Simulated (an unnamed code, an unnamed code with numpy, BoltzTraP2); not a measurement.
# AgRhO2: band edges, effective masses and transport, part 4 of 4

Aim: where do the bands of AgRhO2 have their extrema, how heavy are electrons and holes, and what Seebeck coefficient follows?

unnamed code; DFT LDA, scalar-relativistic, plane waves, PAW.

So far, electron density-of-states mass at 300 K (m_e): step 10 (Boltzmann transport at constant relaxation time) 1.59.

## (11) The same bands in BoltzTraP2

BoltzTraP2 reads the same dense bands, as an independent check.

This step: DFT LDA, scalar-relativistic, plane waves, PAW; rigid bands, constant relaxation time (BoltzTraP2 26.3.1).

Command:

```sh
$ btp2 -vv -n 2 interpolate -m 8 -e -0.1 -E 0.1 boltztrap.boltztrap
$ btp2 -vv -n 2 integrate interpolation.bt2 250:800:250
```

Numbers of over 12 decimals in the logs are rounded to 6 here.

Log:

```text
[... loader messages cut ...]
INFO    │ successfully loaded a VASP calculation
INFO    │ Fermi energy: 0.528367
INFO    │ Number of independent second-order linear response tensors: 2
INFO    │ Nvalence (before BANDANA) = 48.0
INFO    │ BANDANA output
INFO    │ 19 0.390172 0.436117 True
INFO    │ 20 0.394313 0.461359 True
INFO    │ 21 0.451153 0.492036 True
INFO    │ 22 0.451153 0.508265 True
INFO    │ 23 0.478879 0.519768 True
INFO    │ 24 0.537078 0.602172 True
INFO    │ 25 0.593623 0.631241 True
INFO    │ 26 0.615880 0.715315 True
INFO    │ Nvalence (after BANDANA chops off low and high lying bands) = 10.0
INFO    │ there are 580 irreducible k points in the input
INFO    │ 4640 irreducible k points have been requested
INFO    │ 12 unique rotations
INFO    │ 55680 total k points in the sphere
INFO    │ 4836 irreducible k points have been generated
INFO    │ the interpolation took 1.47 s
INFO    │ about to save the results to <dir>
INFO    │ saving the results took 0.232 s
INFO    │ successfully loaded a BT2 calculation
INFO    │ Fermi energy: 0.528367
INFO    │ sucessfully loaded interpolation.bt2
INFO    │ rebuilding the bands took 2.62 s
INFO    │ computing the DOS took 1.36 s
INFO    │ smoothing the DOS took 0.000567 s
INFO    │ Temperatures: [250. 500. 750.]
INFO    │ Fermi level from DFT: 0.528367
INFO    │ Refined Fermi level: 0.528368
INFO    │ Intrinsic chemical potential for each T: [0.52836828 0.52836828 0.53075444]
INFO    │ Chemical potentials: [0.41171832 0.41211374 0.41250916 0.41290459 0.41330001 0.41369543
INFO    │  ...
INFO    │ computing the FD moments took 0.245 s
INFO    │ trace output file: interpolation.trace
INFO    │ conductivity/seebeck output file: interpolation.condtens
INFO    │ Hall coefficient output file: interpolation.halltens
INFO    │ JSON output file: interpolation.btj
```

The job ended after 9.2 s (2 threads of Intel Xeon Platinum 8375C at 2.90GHz (Ice Lake), shared host; peak memory 2.1 GiB).

Resolved: 1.6 or more steps of the interpolation mesh to the thermal or Fermi wavevector, and some 400 points in the thermal shell; interpolated between the rows of .condtens and .halltens to the stated doping; y agrees with x. Transport, by row:

| T (K) | doping (cm^-3, + holes) | mu - E_VBM (eV) | S x (uV/K) | S z (uV/K) | sigma/tau x (1/(Ω m s)) | sigma/tau z (1/(Ω m s)) | kappa_e/tau x (W/(m K s)) | kappa_e/tau z (W/(m K s)) | R_H xyz, B along z (cm³/C) | resolved by the mesh |
| --- | --- | --- | --- | --- | --- | --- | --- | --- | --- | --- |
| 250 | -1.00e21 | 0.6638 | -40.2 | -39.6 | 5.08e19 | 5.96e19 | 3.07e14 | 3.51e14 | -0.0055 | yes |
| 250 | -3.00e20 | 0.5468 | -85.1 | -85.4 | 1.68e19 | 1.98e19 | 9.07e13 | 1.08e14 | -0.0178 | yes |
| 250 | -1.00e20 | 0.4898 | -151.3 | -150 | 5.71e18 | 6.79e18 | 2.87e13 | 3.47e13 | -0.0532 | no |
| 250 | -3.00e19 | 0.4505 | -242.9 | -238.6 | 1.71e18 | 2.07e18 | 8.19e12 | 1.01e13 | -0.179 | no |
| 250 | -1.00e19 | 0.4229 | -333.7 | -328.3 | 5.69e17 | 6.96e17 | 2.68e12 | 3.31e12 | -0.541 | no |
| 250 | -1.00e18 | 0.3714 | -530.2 | -524.5 | 5.68e16 | 6.98e16 | 2.66e11 | 3.28e11 | -5.43 | no |
| 250 | 1.00e18 | 0.129 | 689.6 | 712.8 | 1.94e16 | 6.12e15 | 7.54e10 | 3.74e10 | 5.73 | yes |
| 250 | 1.00e19 | 0.0791 | 491.4 | 515.2 | 1.94e17 | 6.12e16 | 7.52e11 | 3.71e11 | 0.573 | yes |
| 250 | 3.00e19 | 0.0549 | 396.9 | 421.2 | 5.81e17 | 1.84e17 | 2.27e12 | 1.12e12 | 0.191 | yes |
| 250 | 1.00e20 | 0.0271 | 294 | 319.9 | 1.92e18 | 6.12e17 | 7.67e12 | 3.83e12 | 0.0573 | yes |
| 250 | 3.00e20 | -0.0018 | 201.9 | 232.5 | 5.69e18 | 1.85e18 | 2.39e13 | 1.23e13 | 0.0191 | yes |
| 250 | 1.00e21 | -0.0473 | 110 | 161 | 1.80e19 | 6.57e18 | 8.82e13 | 5.04e13 | 0.0057 | yes |
| 500 | -1.00e21 | 0.6556 | -80.4 | -77.8 | 5.03e19 | 5.83e19 | 5.57e14 | 6.39e14 | -0.00546 | yes |
| 500 | -3.00e20 | 0.5304 | -148.8 | -147.2 | 1.62e19 | 1.91e19 | 1.63e14 | 1.89e14 | -0.018 | yes |
| 500 | -1.00e20 | 0.4586 | -230.5 | -228.9 | 5.52e18 | 6.54e18 | 5.27e13 | 6.15e13 | -0.0538 | yes |
| 500 | -3.00e19 | 0.3977 | -328 | -326.5 | 1.67e18 | 1.99e18 | 1.68e13 | 1.90e13 | -0.178 | yes |
| 500 | -1.00e19 | 0.3488 | -409.1 | -413.1 | 5.77e17 | 6.85e17 | 9.43e12 | 8.47e12 | -0.513 | yes |
| 500 | -1.00e18 | 0.2839 | -357.1 | -456.3 | 1.53e17 | 1.66e17 | 1.71e13 | 1.07e13 | -1.58 | no |
| 500 | 1.00e18 | 0.2583 | -136.5 | -346.7 | 1.12e17 | 1.05e17 | 2.25e13 | 1.56e13 | -1.4 | no |
| 500 | 1.00e19 | 0.1936 | 459.5 | 388 | 1.94e17 | 1.05e17 | 1.40e13 | 1.58e13 | 0.34 | yes |
| 500 | 3.00e19 | 0.147 | 461.7 | 512.4 | 5.25e17 | 2.57e17 | 8.95e12 | 9.03e12 | 0.181 | yes |
| 500 | 1.00e20 | 0.0939 | 371.5 | 442.3 | 1.72e18 | 8.40e17 | 1.57e13 | 1.18e13 | 0.0573 | yes |
| 500 | 3.00e20 | 0.0425 | 279.8 | 352.8 | 5.09e18 | 2.58e18 | 4.40e13 | 3.06e13 | 0.0192 | yes |
| 500 | 1.00e21 | -0.0232 | 183.4 | 255.2 | 1.63e19 | 9.47e18 | 1.49e14 | 1.02e14 | 0.00573 | yes |
| 750 | -1.00e21 | 0.6411 | -114.7 | -111.3 | 4.90e19 | 5.64e19 | 7.69e14 | 8.68e14 | -0.00547 | yes |
| 750 | -3.00e20 | 0.5027 | -194.3 | -191.7 | 1.57e19 | 1.83e19 | 2.36e14 | 2.65e14 | -0.0181 | yes |
| 750 | -1.00e20 | 0.4139 | -272.2 | -272.5 | 5.49e18 | 6.43e18 | 1.09e14 | 1.12e14 | -0.0519 | yes |
| 750 | -3.00e19 | 0.3432 | -304.8 | -324.3 | 2.16e18 | 2.47e18 | 1.18e14 | 1.01e14 | -0.124 | yes |
| 750 | -1.00e19 | 0.3106 | -262.7 | -310.6 | 1.46e18 | 1.62e18 | 1.52e14 | 1.27e14 | -0.162 | no |
| 750 | -1.00e18 | 0.2934 | -209.3 | -279.3 | 1.24e18 | 1.32e18 | 1.74e14 | 1.48e14 | -0.168 | no |
| 750 | 1.00e18 | 0.2862 | -178.8 | -258.7 | 1.17e18 | 1.23e18 | 1.82e14 | 1.57e14 | -0.164 | no |
| 750 | 1.00e19 | 0.2726 | -110.7 | -208.1 | 1.08e18 | 1.08e18 | 1.95e14 | 1.74e14 | -0.148 | yes |
| 750 | 3.00e19 | 0.2412 | 80.5 | -30.2 | 1.04e18 | 9.20e17 | 2.02e14 | 2.01e14 | -0.0687 | yes |
| 750 | 1.00e20 | 0.1762 | 327.7 | 322.2 | 1.76e18 | 1.27e18 | 1.32e14 | 1.53e14 | 0.0298 | yes |
| 750 | 3.00e20 | 0.1039 | 318.5 | 370.6 | 4.67e18 | 3.25e18 | 9.68e13 | 9.38e13 | 0.0177 | yes |
| 750 | 1.00e21 | 0.0154 | 230.2 | 285.8 | 1.49e19 | 1.12e19 | 1.97e14 | 1.51e14 | 0.00559 | yes |

## (12) Transport again, with the gap or the interpolation changed

Another number of star functions tests whether the interpolation has settled.

This step: DFT LDA, scalar-relativistic, plane waves, PAW (unnamed code with numpy post-processing).

Numbers from this step:

```yaml
electron_density_of_states_mass_at_300_k: 1.55 m_e, all valleys; rough where light
```

Mean of the diagonal. The Seebeck coefficient by n-type doping:

| n-type doping (cm^-3) | 300 K (μV/K) | 600 K (μV/K) | 900 K (μV/K) |
| --- | --- | --- | --- |
| 1.0e17 | -715 | -275 | -200 |
| 1.0e18 | -548 | -297 | -202 |
| 3.0e18 | -454 | -333 | -207 |
| 1.0e19 | -351 | -377 | -222 |
| 3.0e19 | -260 | -340 | -252 |
| 1.0e20 | - | -250 | -267 |
| 3.0e20 | -98.3 | -167 | -212 |
| 1.0e21 | -48.7 | -93.8 | -131 |

Mean of the diagonal. Table of Seebeck coefficient by p-type doping:

| p-type doping (cm^-3) | 300 K (μV/K) | 600 K (μV/K) | 900 K (μV/K) |
| --- | --- | --- | --- |
| 1.0e17 | 474 | -270 | -199 |
| 1.0e18 | 714 | -245 | -197 |
| 3.0e18 | 626 | -180 | -192 |
| 1.0e19 | 523 | 76.4 | -172 |
| 3.0e19 | 429 | 382 | -106 |
| 1.0e20 | 326 | 404 | 128 |
| 3.0e20 | 236 | 324 | 303 |
| 1.0e21 | 148 | 227 | 262 |

The hot, lightly doped rows show conduction by both carriers. Its onset is set by the gap, which a semilocal level does not get right.

Settings: bands on 18×18×18 points, 673 star functions (1 a point), sums on 72×72×72; no shift of the gap.

For p-type 1e18 cm⁻³ at 900 K the Seebeck coefficient goes from -197 to -197 µV/K.

## (13) A request that does not fit

In this try the input is made faulty on purpose, to show what that does.

An input tried on the way.

This step: DFT LDA, scalar-relativistic, plane waves, PAW (unnamed code).

Contents of input.yaml:

```yaml
crystal:
  lattice:
    - [1.5121814124, 0.8730583455, 6.1139531928]
    - [-1.5121814124, 0.8730583455, 6.1139531928]
    - [0.0, -1.746116691, 6.1139531928]
  atoms:
    - { symbol: Ag, position: [1.0, 0.0, 0.0] }
    - { symbol: Rh, position: [0.5, 0.5, 0.5] }
    - { symbol: O, position: [0.8874978778, 0.8874978778, 0.8874978778] }
    - { symbol: O, position: [0.1125021222, 0.1125021222, 0.1125021222] }
kpoints:
  mp_grid: { grid: [16, 16, 16] }
hamiltonian:
  xc: lda
scf:
  occupations: { method: fixed }
output:
  forces: true
  stress: true
  eigenvalues: true
phonons:
  method: dfpt
  qmesh: [2, 2, 2]
  carrier_mobility: {}
```

Command:

```sh
$ dft run input.yaml --threads 2 --pin off --max-ram 5120MiB --backend cpu --events-out ev --progress --plain --runs-dir out
```

Log:

```text
Error: invalid value for `phonons.carrier_mobility`: set with method: dfpt — the carriers' mobility is built on the displaced supercells of the finite-displacement method alone, not yet on the responses; remove carrier_mobility or use method: fd, without the keys that are dfpt's alone (method's entry in the input reference names them)
```

Run time: 0.02 s. Hardware: 2 threads; peak memory 0.044 GiB.

The program refused the input before any cycle.

The program's message: “Error: invalid value for `phonons.carrier_mobility`: set with method: dfpt — the carriers' mobility is built on the displaced supercells of the finite-displacement method alone, not yet on the respons …”

The fault put into the input: carrier mobility asked with linear response; it is built on displaced supercells, so the method must be fd.

## (14) Another input tried

In this try the input is made faulty on purpose, to show what that does.

input.yaml: that of step 13 with these lines changed.

```diff
@@ -22,3 +22,2 @@
   method: dfpt
-  qmesh: [2, 2, 2]
-  carrier_mobility: {}
+  electron_phonon_deformation_potentials: {}
```

Log:

```text
Error: YAML parse error: error: line 23 column 43: missing field `window_half_width`
  --> <input>:23:43
   |
21 | phonons:
22 |   method: dfpt
23 |   electron_phonon_deformation_potentials: {}
   |                                           ^ missing field `window_half_width`
```

Elapsed: 0.02 s, on 2 threads; peak memory 0.03 GiB.

The input was rejected at the start.

The program's message: “Error: YAML parse error: error: line 23 column 43: missing field `window_half_width`
  --> <input>:23:43
   |
21 | phonons:
22 |   method: dfpt
23 |   electron_phonon_deformation_potentials: {}
   | …”

The fault put into the input: the export lacks its energy window, which has no default.

## (15) Summary of results

| Property | Result |
| --- | --- |
| gap | 0.450 eV, indirect |
| valence-band maximum | k = (0, 0.36, 0.64) |
| conduction-band minimum | k = (0.09, 0.41, 0.41) |
| electron masses (mₑ) | 0.284, 0.479, 0.736 |
| electron valleys | 6 |
| hole masses (mₑ) | 1.27, 1.43, 8.09 |
| hole valleys | 6 |
| Seebeck coefficient at 300 K, n-type 1e19 cm⁻³ (x, y, z) | -356, -356, -354 µV/K |
| Seebeck coefficient at 300 K, p-type 1e19 cm⁻³ (x, y, z) | 511, 511, 551 µV/K |

**Reading.** AgRhO2 has an indirect gap of 0.45 eV at this level, from k = (0, 0.36, 0.64) to k = (0.09, 0.41, 0.41), with conductivity masses of 0.43 mₑ (from the curvature) for electrons and 1.9 mₑ for holes. The conduction valley is anisotropic: its heaviest mass is 2.6 times its lightest. At 1e20 cm⁻³ and 300 K the power factor over τ is larger for electrons, by a factor of 1.2; equal relaxation times are assumed, which favours heavy bands. At low doping and high temperature, carriers excited across this gap cut the Seebeck coefficient and raise the Lorenz number. Semilocal functionals usually give gaps that are too small, and light masses that are too light along with them. Spin–orbit coupling is left out, which can shift and split bands of the heavier elements. Heavy hole masses rest on level differences of a few meV, which the changing plane-wave count disturbs at this cutoff; they can be off by a quarter.

[Launcher and loader lines and one remark on files are left out of these logs.]

[Logs are printed without paths, hosts, clocks, repeated set-up lines and the standing remarks that a program may print on its own settings, such as how far it seeks lower states.]

[Hosts, paths, dates, database ids (printed as entryN), source tags and the programs' standing remarks are cut or masked in the printed files.]
